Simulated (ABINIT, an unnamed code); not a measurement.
Ba2MgH6 (P-3m1), treated twice.

```
Ba Mg H
1.0
     5.71782    0.00000    0.00000
    -2.85891    4.95178    0.00000
     0.00000    0.00000    4.53831
Ba Mg H
2 1 6
Direct
  0.66667 0.33333 0.26704
  0.33333 0.66667 0.73296
  0.00000 0.00000 0.00000
  0.82963 0.65927 0.77533
  0.82963 0.17037 0.77533
  0.34073 0.17037 0.77533
  0.17037 0.34073 0.22467
  0.17037 0.82963 0.22467
  0.65927 0.82963 0.22467
```

The cell and positions are those that the Materials Project relaxed with its own functionals (PBE, PBE+U or r2SCAN), kept fixed. Spin-orbit coupling is left out unless a run names it.

The first (ABINIT, G0W0 on LDA, norm-conserving files, 3×3×2 mesh, 103 bands, screening to 114.3 eV, Godby-Needs plasmon pole) moved the gap on the mesh from 2.61 eV to 4.19 eV.

Question: What gap does the second give (ABINIT, G0W0 on LDA, norm-conserving files, 3×3×2 mesh, 103 bands, screening to 114.3 eV, von der Linden-Horsch plasmon pole)?

4.23 eV, that is +0.04 eV from the first. These two treatments agree here; that need not hold for other pole counts or grids.

In the G0W0 run levels were corrected at 2 k points alone, so a gap called «on the mesh» is the least over those, and an edge elsewhere would be missed.

The 3×3×2 mesh is coarse for this cell, which bears on the long-range parts of exchange and screening.

Measured cost of this study's runs, whether or not they are used above (ABINIT, LDA, Ba2MgH6, 9 atoms, cutoff 38 Ha), all on 4 MPI ranks of Arm Neoverse V2, shared host:

| run | k-mesh | bands | screening cutoff | frequencies | runs | wall time |
| --- | --- | --- | --- | --- | --- | --- |
| SCF | 3×3×4 | – | – | – | 1 | 24 s |
| states at fixed density | 3×3×2 | 248 | – | – | 1 | 2.7 min |
| screening | 3×3×2 | 103 | 4.2 Ha | plasmon pole | 1 | 28 s |
| G0W0 self-energy | 3×3×2 | 103 | 4.2 Ha | plasmon pole | 2 | 7.2 to 13 s each |

Each time is that of one step. Some steps read the files of earlier runs, which need not all be listed here.

[Paths, hosts, dates, memory and timing lines, banners, echoed tables and standing remarks are left out of the program output.]

[Logs are printed without paths, hosts, clocks, repeated set-up lines and the standing remarks that a program may print on its own settings, such as how far it seeks lower states.]

[Runs of the session that timed out or met a known fault of the program may be left out.]

[Hosts, paths, dates, database ids (printed as entryN), source tags and the programs' standing remarks are cut or masked in the printed files.]

[G0W0 gaps are taken among the corrected bands and points alone; a level outside them can change the order at an edge.]

[Where the unnamed code stands beside ABINIT at settings called matched, ABINIT's density can come from a denser mesh and the files from another edition; pairs whose starting gaps differed by over 0.03 eV were left out, so agreement reads better than it is.]
